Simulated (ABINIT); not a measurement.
# Quasiparticle gap of SnS2 (Berndtite-2T) in ABINIT, part 3 of 3

Aim: the G0W0 gap of SnS2 (Berndtite-2T) on LDA, step by step.

ABINIT 10.8.3; LDA and many-body steps on it, plane waves. Known limits of the many-body steps: not at the basis limit; no spin-orbit coupling; coarse k mesh.

So far. Step 3 (Bands along the symmetry lines): The gap is 1.228 eV, −0.048 eV from the run before at this level. Step 4 (Empty states on the mesh, 3×3×2 mesh, 242 bands): On this mesh the gap is 1.718 eV. The earlier step found 1.276 eV, so this mesh misses an edge.

The database entry behind the starting cell differs from later determinations by our own check (c about 0.5 % short), so it need not match the best structure at ambient conditions.

**5. Screening, 3×3×2 mesh, 220 bands, screening to 179.6 eV**

The RPA dielectric matrix is built and inverted for each q.

This step: RPA screening on LDA, plane waves, norm-conserving pseudopotentials.

Contents of run.abi:

```
acell 3*1.0 Angstrom
rprim 
  3.639000000016 -0.000000000004 0.000000000000
  -1.819500000005 3.151466444388 0.000000000000
  0.000000000000 0.000000000000 5.868000000000
ntypat 2
znucl 50 16
natom 3
typat 1 2 2
xred 
  0.000000000000 0.000000000000 0.000000000000
  0.333333333333 0.666666666667 0.250000000000
  0.666666666667 0.333333333333 0.750000000000
pp_dirpath "pseudos"
pseudos "Sn.upf, S.upf"
ecut 38
ngkpt 3 3 2
nshiftk 1
shiftk 0 0 0
kptopt 1
chksymbreak 0
istwfk *1
occopt 1
irdwfk 1
optdriver 3
nband 220
ecuteps 6.6
inclvkb 2
awtr 1
symchi 1
indata_prefix "in"
outdata_prefix "out"
tmpdata_prefix "tmp"
```

On the command line:

```console
OMP_NUM_THREADS=1 mpirun -n 4 abinit run.abi > log
```

Numbers of over 12 decimals in the logs are rounded to 6 here.

Output:

```text
.Version 10.8.3 of ABINIT. v10.8.2 released Aug 2026.

 Symmetries : space group P-3 m 1 (#164); Bravais hP (primitive hexag.)
[... echo of the input left out ...]
== DATASET  1 ==================================================================
-   mpi_nproc: 4, omp_nthreads: 1 (-1 if OMP is not activated)

--- !DatasetInfo
iteration_state: {dtset: 1, }
dimensions: {natom: 3, nkpt: 6, mband: 220, nsppol: 1, nspinor: 1, nspden: 1, mpw: 5155, }
cutoff_energies: {ecut:  38.0, pawecutdg:  -1.0, }
electrons: {nelect:   3.40000000E+01, charge:   0.00000000E+00, occopt:   1.00000000E+00, tsmear:   1.00000000E-02, }

 SCREENING: Calculation of the susceptibility and dielectric matrices

 Based on a program developped by R.W. Godby, V. Olevano, G. Onida, and L. Reining.
 Incorporated in ABINIT by V. Olevano, G.-M. Rignanese, and M. Torrent.
.Using double precision arithmetic ; gwpc =  8

[... cell and pseudopotentials left out ...]
--------------------------------------------------------------------------------

 ==== K-mesh for the wavefunctions ====
 Number of points in the irreducible wedge :     6
[... list of points left out ...]
 Together with 12 symmetry operations and time-reversal symmetry
 yields    18 points in the full Brillouin Zone.

 ==== Q-mesh for the screening function ====
 Number of points in the irreducible wedge :     6
[... list of points left out ...]
 Together with 12 symmetry operations and time-reversal symmetry
 yields    18 points in the full Brillouin Zone.

 setmesh: FFT mesh size selected  =    24x   24x   45
          total number of points  =        25920

 vcoul_init : cutoff-mode = AUXILIARY_FUNCTION
 q-points for optical limit:   1
     1)      0.000010    0.000020    0.000030

- screening: taking advantage of time-reversal symmetry
- Maximum band index for partially occupied states nbvw = 17
- Remaining bands to be divided among processors   nbcw = 203
- Number of bands treated by each node ~50

 Number of electrons calculated from density =   34.0000; Expected =   34.0000
 average of density, n =  0.074868
 r_s =    1.4719
 omega_plasma =   26.3939 [eV]

 calculating chi0 at frequencies [eV] :
  1    0.000000E+00    0.000000E+00
  2    0.000000E+00    2.639395E+01

--------------------------------------------------------------------------------
  q-point number  1        q = ( 0.000000, 0.000000, 0.000000) [r.l.u.]
--------------------------------------------------------------------------------
[... chi0 elements left out ...]
 For q-point:  0.000010 0.000020 0.000030
  dielectric constant =  12.7719
  dielectric constant without local fields =  14.7467

  Average fulfillment of the sum rule on Im[epsilon] for q-point    1 :     77.88  [%]
[... wings left out ...]
  q-point number  2        q = ( 0.333333, 0.000000, 0.000000) [r.l.u.]
--------------------------------------------------------------------------------
[... chi0 elements left out ...]
  Average fulfillment of the sum rule on Im[epsilon] for q-point    2 :     81.26  [%]

 [... 4 further q-points ...]
```

Elapsed: 40 s, on 4 MPI ranks of Arm Neoverse V2, shared host; peak memory 1.1 GiB; 2.7 min of CPU time.

This step gave:

```yaml
eps_infinity_with_local_fields_on_this_mesh_along_the_program_s_q_direction: 12.77
the_same_without_local_fields: 14.75
plasma_frequency: 26.39 eV
plane_waves_in_the_screening_matrix: 373
```

Local fields lower ε∞ by 13 %. On a Γ-centred mesh this coarse the value itself is usually too large, while a short band sum pulls it down.

**6. Self-energy, 3×3×2 mesh, 220 bands, screening to 179.6 eV**

The self-energy is evaluated for the states that the input lists, and the levels follow from it, in one-shot runs by the linearised quasiparticle equation.

This step: G0W0 on LDA, plane waves, norm-conserving pseudopotentials.

run.abi: that of step 5 with these lines changed.

```diff
@@ -24,8 +24,17 @@
 irdwfk 1
-optdriver 3
+optdriver 4
 nband 220
+gwcalctyp 0
+ecutsigx 38
+symsigma 1
+nkptgw 2
+kptgw 
+  0.0000000000 0.0000000000 0.0000000000
+  0.0000000000 0.0000000000 0.5000000000
+bdgw 
+  15 19
+  16 19
 ecuteps 6.6
-inclvkb 2
-awtr 1
-symchi 1
+irdscr 1
+ppmodel 1
 indata_prefix "in"
```

Output:

```text
.Version 10.8.3 of ABINIT. v10.8.2 released Aug 2026.

 Symmetries : space group P-3 m 1 (#164); Bravais hP (primitive hexag.)
[... echo of the input left out ...]
== DATASET  1 ==================================================================
-   mpi_nproc: 4, omp_nthreads: 1 (-1 if OMP is not activated)

--- !DatasetInfo
iteration_state: {dtset: 1, }
dimensions: {natom: 3, nkpt: 6, mband: 220, nsppol: 1, nspinor: 1, nspden: 1, mpw: 5155, }
cutoff_energies: {ecut:  38.0, pawecutdg:  -1.0, }
electrons: {nelect:   3.40000000E+01, charge:   0.00000000E+00, occopt:   1.00000000E+00, tsmear:   1.00000000E-02, }

 SIGMA: Calculation of the GW corrections

 Based on a program developped by R.W. Godby, V. Olevano, G. Onida, and L. Reining.
 Incorporated in ABINIT by V. Olevano, G.-M. Rignanese, and M. Torrent.
.Using double precision arithmetic ; gwpc =  8

[... cell and pseudopotentials left out ...]
--------------------------------------------------------------------------------

 ==== K-mesh for the wavefunctions ====
 Number of points in the irreducible wedge :     6
[... list of points left out ...]
 Together with 12 symmetry operations and time-reversal symmetry
 yields    18 points in the full Brillouin Zone.

 ==== Q-mesh for screening function ====
 Number of points in the irreducible wedge :     6
[... list of points left out ...]
 Together with 12 symmetry operations and time-reversal symmetry
 yields    18 points in the full Brillouin Zone.

 vcoul_init : cutoff-mode = AUXILIARY_FUNCTION
 q-points for optical limit:   1
     1)      0.000010    0.000020    0.000030
 setmesh: FFT mesh size selected  =    36x   36x   64
          total number of points  =        82944

 Number of electrons calculated from density =   34.0000; Expected =   34.0000
 average of density, n =  0.074868
 r_s =    1.4719
 omega_plasma =   26.3939 [eV]

 === KS Band Gaps ===
  >>>> For spin  1
   Minimum direct gap =   1.7180 [eV], located at k-point      :   0.0000  0.0000  0.0000
   Fundamental gap    =   1.7180 [eV], Top of valence bands at :   0.0000  0.0000  0.0000
                                       Bottom of conduction at :   0.0000  0.0000  0.0000
 SIGMA fundamental parameters:
 PLASMON POLE MODEL  1
 number of plane-waves for SigmaX                 5155
 number of plane-waves for SigmaC and W            373
 number of plane-waves for wavefunctions          5155
 number of bands                                   220
 number of independent spin polarizations            1
 number of spinorial components                      1
 number of k-points in IBZ                           6
 number of q-points in IBZ                           6
 number of symmetry operations                      12
 number of k-points in BZ                           18
 number of q-points in BZ                           18
 number of frequencies for dSigma/dE                 9
 frequency step for dSigma/dE [eV]                0.25
 number of omega for Sigma on real axis              0
 max omega for Sigma on real axis  [eV]           0.00
 zcut for avoiding poles [eV]                     0.10

 EPSILON^-1 parameters (SCR file):
 dimension of the eps^-1 matrix on file            373
 dimension of the eps^-1 matrix used               373
 number of plane-waves for wavefunctions          5155
 number of bands                                   220
 number of q-points in IBZ                           6
 number of frequencies                               2
 number of real frequencies                          1
 number of imag frequencies                          1

 matrix elements of self-energy operator (all in [eV])

 Perturbative Calculation

--- !SelfEnergy_ee
iteration_state: {dtset: 1, }
kpoint     : [   0.000,    0.000,    0.000, ]
spin       : 1
KS_gap     :    1.718
QP_gap     :    2.855
Delta_QP_KS:    1.137
data: !SigmaeeData |
     Band     E0 <VxcDFT>   SigX SigC(E0)      Z dSigC/dE  Sig(E)    E-E0       E
       15   4.298 -13.575 -16.272   1.907   0.768  -0.303 -14.181  -0.606   3.692
       16   4.298 -13.575 -16.272   1.907   0.768  -0.303 -14.181  -0.606   3.692
       17   4.679 -13.408 -16.030   1.787   0.769  -0.300 -14.050  -0.643   4.036
       18   6.397 -13.337  -8.914  -3.801   0.794  -0.259 -12.843   0.494   6.891
       19   8.122 -11.336  -6.319  -4.376   0.805  -0.242 -10.820   0.516   8.638

--- !SelfEnergy_ee
iteration_state: {dtset: 1, }
kpoint     : [   0.000,    0.000,    0.500, ]
spin       : 1
KS_gap     :    3.188
QP_gap     :    4.295
Delta_QP_KS:    1.108
data: !SigmaeeData |
     Band     E0 <VxcDFT>   SigX SigC(E0)      Z dSigC/dE  Sig(E)    E-E0       E
       16   4.442 -13.691 -16.347   1.867   0.768  -0.302 -14.297  -0.606   3.836
       17   4.442 -13.691 -16.347   1.867   0.768  -0.302 -14.297  -0.606   3.836
       18   7.629 -14.064  -9.461  -3.964   0.785  -0.273 -13.562   0.502   8.131
       19   8.197 -11.561  -6.500  -4.402   0.805  -0.243 -11.030   0.531   8.728

== END DATASET(S) ==============================================================
================================================================================

 -outvars: echo values of variables after computation  --------
           etotal      0.0000000000E+00
            nband         220
             nkpt           6
          spgroup         164
 [... the other variables as echoed above ...]

 Calculation completed.
```

The job ended after 18 s (4 MPI ranks; peak memory 1.1 GiB; 73 s of CPU time).

Numbers from this step:

```
G0W0 gap on the points computed              : 2.855 eV
starting gap on the mesh                     : 1.718 eV
k of the valence top                         : 0, 0, 0
k of the conduction bottom                   : 0, 0, 0
Z at the valence top                         : 0.769
Z at the conduction bottom                   : 0.794
least direct G0W0 gap on the computed points : 2.855 eV
```

The gap on the mesh goes from 1.72 eV to 2.86 eV, a correction of +1.14 eV. The start differs from the 1.28 eV found before because the two sample other k points.

Limits: finite bands, cutoff and mesh; no spin-orbit coupling; coarse k mesh. v1 is the top filled band, c1 the lowest empty one. Levels before and after the correction, in eV, zero at the valence-band top of each column:

|  | conduction bottom | valence top |
| --- | --- | --- |
| Kohn-Sham | 1.72 | 0.00 |
| G0W0 | 2.85 | 0.00 |

|  | level | energy (eV) |
| --- | --- | --- |
| Kohn-Sham | Γ v3-v2 | -0.381 |
| Kohn-Sham | Γ v1 | 0.000 |
| Kohn-Sham | Γ c1 | 1.718 |
| Kohn-Sham | Γ c2 | 3.443 |
| G0W0 | Γ v3-v2 | -0.344 |
| G0W0 | Γ v1 | 0.000 |
| G0W0 | Γ c1 | 2.855 |
| G0W0 | Γ c2 | 4.602 |

**7. Where the time went**

Times are wall times on 4 MPI ranks of Arm Neoverse V2, shared host, good to a factor of about two.

| step | time | share | memory (GiB) |
| --- | --- | --- | --- |
| ground state | 21 s | 11 % | 0.35 |
| bands along the symmetry lines | 30 s | 15 % | 0.42 |
| empty states on the mesh | 84 s | 43 % | 0.43 |
| screening | 40 s | 21 % | 1.1 |
| self-energy | 18 s | 9 % | 1.1 |

**8. Outcome**

```json
{"LDA gap": "1.23 eV, indirect", "G0W0 gap on the mesh": "2.86 eV", "G0W0 gap over the zone (rigid shift)": "2.37 eV", "GW settings": "3×3×2 mesh, 220 bands, screening to 179.6 eV, Godby-Needs plasmon pole", "known limits": "not at the basis limit; no spin-orbit coupling; coarse k mesh"}
```

G0W0 moves the gap on the mesh from 1.72 eV to 2.86 eV (+1.14 eV), with Z of 0.77 and 0.79 at the edges. The mesh misses the band edges by 0.49 eV in all; a rigid shift gives 2.37 eV for the zone. Local fields lower the RPA ε∞ on this mesh from 14.75 to 12.77; a Γ-centred mesh this coarse tends to raise both, most where the direct gap is narrow, while a short band sum lowers them. Only 2 of the mesh's irreducible points were corrected, so a valley elsewhere could overtake. The dearest step here is «empty states on the mesh». Bands and cutoff are finite, so the gap is not at the basis limit. The miss can reach some tenths of an eV and take either sign; the mesh is an error of its own. In the G0W0 run levels were corrected at 2 k points alone, so a gap called «on the mesh» is the least over those, and an edge elsewhere would be missed. A denser mesh or path gives a starting gap of 1.23 eV: the GW mesh misses a band edge, so its gaps are not the fundamental one. The 3×3×2 mesh is coarse for this cell, which bears on the long-range parts of exchange and screening. The many-body steps are scalar-relativistic: spin-orbit coupling is not in them.

[Paths, hosts, dates, memory and timing lines, banners, echoed tables and standing remarks are left out of the program output.]

[Logs are printed without paths, hosts, clocks, repeated set-up lines and the standing remarks that a program may print on its own settings, such as how far it seeks lower states.]

[Runs of the session that timed out or met a known fault of the program may be left out.]

[Hosts, paths, dates, database ids (printed as entryN), source tags and the programs' standing remarks are cut or masked in the printed files.]

[G0W0 gaps are taken among the corrected bands and points alone; a level outside them can change the order at an edge.]

[Where the unnamed code stands beside ABINIT at settings called matched, ABINIT's density can come from a denser mesh and the files from another edition; pairs whose starting gaps differed by over 0.03 eV were left out, so agreement reads better than it is.]
